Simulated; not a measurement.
# Phonon-limited resistivity of CoSn: transport Debye temperature, temperature coefficient at 293 K and extrapolation to 800 K

A conductor that warms in use needs two numbers from its material: how fast the resistivity rises near room temperature, and how large it becomes when hot. For hexagonal CoSn (P6/mmm), five computed resistivities between 150 and 500 K are used here to find both, through the high-temperature form of the Bloch-Grüneisen law. An 800 K value is held back as a test. The first attempt at the temperature coefficient below contains an error, which a later check exposes and corrects.

## From the Boltzmann equation to a straight line

The variational solution of the Boltzmann equation, with the displaced electron distribution described by a single trial function, gives

ρ ∝ T ∫ (dω/ω) α²F_tr(ω) [(x/2)/sinh(x/2)]², x = ħω/k_BT

Here α²F_tr is the phonon spectrum weighted by its power to degrade the current. The electron states are taken as uniform within a few k_BT of the Fermi level, and the phonons as independent of temperature.

When T is high enough, the squared bracket can be cut after its second term, 1 − x²/12. Then

ρ = AT[1 − μ₂/(12T²)]

where μ₂ is the mean of (ħω/k_B)² under the weight α²F_tr/ω. The Bloch-Grüneisen idealisation sets α²F_tr ∝ ω⁴ up to a cut-off θ_R. The weight is then ω³, so μ₂ = (2/3)θ_R² and

ρ = AT[1 − θ_R²/(18T²)]

Division by T makes this linear. With T in K and ρ in µΩ cm, let Y = 10³ρ/T and X = 10⁶/T²:

Y = a + bX, a = 10³A, b = −10³Aθ_R²/(18×10⁶)

## The fit

The resistivities are means over the crystal axes, computed with density-functional theory (PBE). The starting structure came from the Materials Project.

| quantity | symbol | value | unit | origin |
| --- | --- | --- | --- | --- |
| withheld temperature | T^* | 800 | K | setting of the series |
| resistivity at 400 K (from the table) | ρ_1 | 56.29 | µΩ cm | computed [1] |
| resistivity at 500 K (from the table) | ρ_2 | 70.94 | µΩ cm | computed [1] |

[1] Computed: unnamed code, DFT PBE, scalar-relativistic, plane waves, PAW.

Fitted rows; u = X less its mean, w = Y less its mean; the sums of the last two columns are S_xx and S_xy (computed: unnamed code, DFT PBE, scalar-relativistic, plane waves, PAW):

| T (K) | ρ (µΩ cm) | X | Y | u | w | u² | u·w |
| --- | --- | --- | --- | --- | --- | --- | --- |
| 150 | 18.03 | 44.444 | 120.20 | 26.2830 | −14.030 | 690.8 | −368.75 |
| 200 | 26.07 | 25.000 | 130.35 | 6.8390 | −3.880 | 46.8 | −26.54 |
| 300 | 41.40 | 11.111 | 138.00 | −7.0500 | 3.770 | 49.7 | −26.58 |
| 400 | 56.29 | 6.250 | 140.72 | −11.9110 | 6.490 | 141.9 | −77.30 |
| 500 | 70.94 | 4.000 | 141.88 | −14.1610 | 7.650 | 200.5 | −108.33 |
| sum |  | 90.805 | 671.15 |  |  | 1129.7 | −607.50 |
| mean |  | 18.1610 | 134.230 |  |  |  |  |

The least-squares slope and intercept are

b = S_xy/S_xx = −607.50/1129.7 = −0.538

a = Ȳ − bX̄ = 134.230 + 0.538 × 18.1610 = 144.001

The limiting slope of ρ against T is therefore A = 0.144 µΩ cm/K.

Residuals of the line, Y less (intercept + slope × X) (arithmetic):

| X | Y | line | residual |
| --- | --- | --- | --- |
| 44.444 | 120.20 | 120.090 | 0.110 |
| 25.000 | 130.35 | 130.551 | −0.201 |
| 11.111 | 138.00 | 138.023 | −0.023 |
| 6.250 | 140.72 | 140.638 | 0.082 |
| 4.000 | 141.88 | 141.849 | 0.031 |

The squared residuals are summed and divided by n − 2 = 3; the root is the scatter, s = 0.14 in the units of Y.

The residuals run +, −, −, +, +. A line through an upward-curved set of points leaves this pattern, and the first neglected term of the expansion, which is positive and goes as T⁻⁴ in the bracket, has that curvature.

The transport Debye temperature follows from the ratio of slope to intercept:

θ_R = √(−18×10⁶ b/a) = √(18×10⁶ × 0.538/144.001) = 259 K

## The temperature coefficient, first attempt

At 293 K the law gives

ρ₂₉₃ = 293 × (144.001 − 0.538 × 10⁶/293²)/10³ = 40.36 µΩ cm

Room temperature lies above θ_R, so the resistivity is taken as proportional to T. Its relative slope is then 1/T:

α₂₉₃ = 1/293 = 3.41×10⁻³/K

## A check against ρ/T

If ρ were proportional to T, the column Y would be level. It climbs from 120.20 to 141.88. Further computed values, not used in the fit, allow a check close to room temperature.

Further members of the series, neither fitted nor withheld (outside the range of the series, or beyond five rows) (computed: unnamed code, DFT PBE, scalar-relativistic, plane waves, PAW):

| T (K) | ρ (µΩ cm) |
| --- | --- |
| 20 | 0.04 |
| 50 | 1.86 |
| 80 | 6.24 |
| 100 | 9.61 |
| 273 | 37.32 |
| 600 | 85.34 |

From 273 to 300 K the temperature grows by about 9.9 %, but the resistivity by about 11 %. The relative slope must exceed 1/T.

The fault lies in dropping the second term of the law before differentiating. With B = 10³b, the law reads ρ = AT + B/T, and

dρ/dT = A − B/T²

Since B is negative, the same term that lowers ρ raises its slope. The tangent at 293 K meets the ρ axis at 2B/T, roughly −4 µΩ cm, and not at the origin. The corrected coefficient is

α₂₉₃ = (144.001 + 0.538 × 10⁶/293²)/(10³ × 40.36) = 3.72×10⁻³/K

The fit, θ_R and ρ₂₉₃ don't depend on the faulty step and stand.

## Extrapolation to 800 K

X* = 10⁶/800² = 1.562

ρ* = 800 × (144.001 − 0.538 × 1.562)/10³ = 114.5 µΩ cm

The straight line through the 400 and 500 K values gives

ρ*_lin = 70.94 + [(70.94 − 56.29)/100] × 300 = 70.94 + 0.1465 × 300 = 114.9 µΩ cm

It lies higher because it keeps the slope found between 400 and 500 K, whereas the slope of the law falls towards A.

The standard error of Y at the withheld temperature is

σ_pred = s√[1 + 1/n + (X* − X̄)²/S_xx] = 0.14 × √[1 + 1/5 + (−16.60)²/1129.7] = 0.17

This corresponds to about 0.14 µΩ cm in ρ. The calculations are deterministic, so it is a yardstick for the misfit and not a probability.

| step | symbol | value | unit |
| --- | --- | --- | --- |
| slope | b | −0.538 | – |
| intercept, 10³A | a | 144.001 | – |
| scatter about the line | s | 0.14 | – |
| transport Debye temperature | θ_R | 259 | K |
| resistivity at 293 K | ρ_293 | 40.36 | µΩ cm |
| temperature coefficient at 293 K | α_293 | 3.72 | 10⁻³/K |
| X at the withheld temperature | X^* | 1.562 | – |
| predicted resistivity, series | ρ^* | 114.5 | µΩ cm |
| predicted resistivity, straight line through the two nearest fitted rows | ρ^*_lin | 114.9 | µΩ cm |
| standard error of Y at the withheld row | σ_pred | 0.17 | – |

| quantity | model | reference value | unit | model less reference |
| --- | --- | --- | --- | --- |
| ρ at 800 K, series | 114.5 | 113.6 (a) | µΩ cm | +0.90 (+0.8 %) |
| the same, straight line | 114.9 | 113.6 (a) | µΩ cm | +1.3 (+1.1 %) |
| θ_R, against the Debye temperature of the second moment of the phonon spectrum | 259 | 308 (b) | K | −49.0 (−15.9 %) |

(a) Full calculation of the withheld temperature, by the program, DFT PBE, scalar-relativistic, plane waves, PAW.

(b) Full calculation, as in [1].

## What the comparison shows

The references are results of the full calculation, not measurements. At 800 K the law is 0.8 % too high and the straight line 1.1 %. For this mean over the axes the law does better, but its miss is about six times the yardstick.

The neglected T⁻⁴ term can't be the cause. Its curvature would place the true value above the fitted line at small X, while the reference lies below. Nor would another phonon spectrum help: for every frequency the squared bracket grows with T, so ρ/T can only rise. In the full calculation, though, the mean ρ/T falls by about 0.2 % from 600 to 800 K, more than rounding can explain.

The law rests on a single trial function for the electron distribution. When the Boltzmann equation for CoSn is solved with that restriction, the mean ρ/T still rises from 600 to 800 K, by about 4 %. In the full solution, where the distribution is free to take another form, the mean no longer rises. A rise of 4 % is also more than the phonon term of the law can supply at these temperatures, so the electron states can't be uniform within a few k_BT of the Fermi level. The mean is governed by the basal plane, where the resistivity is far larger, and it hides what happens along the hexagonal axis. There ρ/T goes on rising from 600 to 800 K in the full solution too, by more than the phonon term can supply. The law, fitted to that axis alone, ends below the full value at 800 K, by a larger fraction than it misses the mean, and the straight line comes closer.

The scattering mesh isn't converged either. A mesh half as fine raises ρ by about 13 % at 300 K but by only about 7 % at 800 K. These figures are again for the mean. The uneven shift is larger than the miss of the mean, so that miss can't be charged to the law alone.

The two temperatures, 259 K for θ_R and 308 K for the phonon spectrum, weight the same modes differently, and the fit adds an error of its own. Both effects can be sized:

- **Weighting.** If the coupling were even across a Debye-like spectrum, α²F_tr would go as ω² and μ₂ would be θ_D²/2. Equating this to (2/3)θ_R² gives θ_R = √(3/4) θ_D, about 13 % below θ_D.
- **Truncation.** The next term of the squared bracket is x⁴/240, which averages to θ_R⁴/(480T⁴) for the Bloch-Grüneisen spectrum. At 150 K it restores about 2 %, where the T⁻² term removes about 17 %. The fitted slope is thus too shallow by roughly a tenth, and θ_R low by about 5 %.

Together they have the sign and approximate size of the gap. The computed coupling spectrum, taken without the transport weighting, supports the first: its second moment corresponds to a θ_R about 13 % below 308 K. The error of the scattering mesh and the variation of the electron states near the Fermi level enter the fitted θ_R as well, so the agreement shouldn't be pressed further.

## Using the coefficient

A CoSn strip can serve as its own thermometer during a heating test, with ΔT = ΔR/(α₂₉₃R) for small rises. A rise of 20 K changes the resistance by about 7 %. The relative error of α₂₉₃ passes directly into ΔT, so a test that needs the rise to within 2 K can bear an error of about 10 %.

The scattering mesh already takes a share of that allowance, since its error changes with temperature and so enters α₂₉₃. Defects can use up the whole of it. A residual resistivity of 4 µΩ cm, a tenth of ρ₂₉₃, lowers the coefficient by about a tenth. The slope dρ/dT itself stays nearly unchanged where Matthiessen's rule holds, but its computed mean over the axes can't be carried over to a given strip: the calculated resistivity is about 15 times larger in the basal plane than along the hexagonal axis, so the slope depends on how the crystals lie. It is safer to measure the resistance of the strip at two known temperatures near 293 K and to use that slope.

At 800 K a miss of 1 % would matter little in a heating estimate, but it applies only to the mean over the axes, and the mesh error may be larger. For a current along the hexagonal axis the law falls short by more, so the 1 % can't serve as the error for a given strip. A real sample also expands, which softens the phonons and bends ρ upwards; the fixed-volume calculation omits this, so its agreement with the law doesn't test it.

Wall times in the study that this comes from, which may hold more runs than are used here (PBE, CoSn, 6 atoms, cutoff 420 eV), all on 1 × NVIDIA GB200 (shared by up to 2 runs) with 16 threads of Arm Neoverse V2, shared host:

| run | k-mesh | q-mesh | dense mesh | runs | wall time |
| --- | --- | --- | --- | --- | --- |
| cell relaxation | 6×6×6 | – | – | 2 | 3.9 to 4.2 s each |
| DFPT phonons and electron-phonon coupling | 9×9×9 | 3×3×3 | 12×12×12 | 1 | 2.1 min |
